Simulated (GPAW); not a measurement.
Consider IrO2 (Pa-3).

```xyz
12
Lattice="4.9034 0.0000 0.0000 0.0000 4.9034 0.0000 0.0000 0.0000 4.9034" Properties=species:S:1:pos:R:3 pbc="T T T"
Ir    0.0000    0.0000    0.0000
Ir    0.0000    2.4517    2.4517
Ir    2.4517    0.0000    2.4517
Ir    2.4517    2.4517    0.0000
O     1.7155    1.7155    1.7155
O     3.1879    4.1672    0.7362
O     0.7362    3.1879    4.1672
O     4.1672    0.7362    3.1879
O     3.1879    3.1879    3.1879
O     1.7155    0.7362    4.1672
O     4.1672    1.7155    0.7362
O     0.7362    4.1672    1.7155
```

Absorber: atom 5, with 3 Ir at 2.01 Å (trigonal planar, site symmetry 3). Method: GPAW, LDA, excited-electron core hole (neutral cell), 12-atom cell with 4.9 Å between holes, 7×7×7 k points, dipole transitions, Gaussian full width 0.9 eV up to 4 eV, rising linearly to 3.5 eV at 25 eV, without spin-orbit coupling.

What does the O K edge look like?

Main maxima up to 24 eV above the zero (height): 1.5 eV (2.14), 3.1 eV (2.98), 9.0 eV (1.78), 13.4 eV (1.13) and 23.4 eV (0.69). A K edge sees empty p states; the first features are O p mixed into the empty d states of the Ir neighbours, and the broad ones above probably into the cations' higher empty bands. The total-energy difference is 534.41 eV. One term is added: -8.83 eV, since the hole is spin-paired here and a spin-polarised one costs that much less in the free atom (computed apart). The photon energy is then 525.58 eV. The functional leaves an error in such absolute values: in the free atom LDA prices this hole 4.1 eV below PBE (computed apart), and PBE is itself good to a few eV.

The O K spectrum (energy from the lowest empty level; intensity scaled to a mean of 1 over the first 20 eV):

```
E (eV)  intensity
 -2.00       0.00
 -1.25       0.00
 -0.50       0.02
  0.25       0.16
  1.00       1.33
  1.75       1.86
  2.50       1.93
  3.25       2.84
  4.00       0.75
  4.75       0.06
  5.50       0.11
  6.25       0.26
  7.00       0.56
  7.75       1.11
  8.50       1.66
  9.25       1.77
 10.00       1.58
 10.75       1.26
 11.50       0.97
 12.25       0.98
 13.00       1.11
 13.75       1.12
 14.50       0.98
 15.25       0.77
 16.00       0.67
 16.75       0.69
 17.50       0.68
 18.25       0.58
 19.00       0.46
 19.75       0.41
 20.50       0.43
 21.25       0.50
 22.00       0.59
 22.75       0.66
 23.50       0.69
 24.25       0.66
 25.00       0.61
 25.75       0.58
 26.50       0.59
 27.25       0.63
 28.00       0.69
 28.75       0.75
 29.50       0.79
 30.25       0.81
 31.00       0.82
 31.75       0.85
```

The unit cell's mesh shows no gap over 0.35 eV. That is right for a metallic compound; for a small-gap or correlated insulator it would be the fault of the functional or of the assumed magnetic order, and the hole would be screened too well. The holes are only 4.9 Å apart, so the shape is probably not converged with cell size; no larger cell was run here. Lifetime broadening is put in by hand, and intensities beyond about 20 eV depend on it and on the partial waves; weight that the partial waves miss at high energy is lost. The structure is a computed Materials Project entry and may be a hypothetical form.

Run times and hardware (GPAW, LDA, IrO2, 12 atoms, k-mesh 5×5×5, cutoff 500 eV), all on 4 MPI ranks of Intel Xeon 6975P-C (Granite Rapids), shared host:

| run | spectrum's k-mesh | empty bands | core hole | wall time |
| --- | --- | --- | --- | --- |
| SCF | – | – | – | 21 s |
| core-level spectrum | 7×7×7 | 93 | XCH | 90 s |

[Banner, clock and machine lines of the logs are left out without a mark of their own.]

[Logs are printed without paths, hosts, clocks, repeated set-up lines and the standing remarks that a program may print on its own settings, such as how far it seeks lower states.]

[Hosts, paths, dates, database ids (printed as entryN), source tags and the programs' standing remarks are cut or masked in the printed files.]

[Lists of maxima count a maximum above −3 eV only where it reaches 4 % of the highest in the window and stands out from its surroundings by 2 % of it (1.5 % where it reaches 55 %); shoulders and weaker maxima are passed over, and of the rest the first, up to two pre-edge ones and the few strongest are named.]
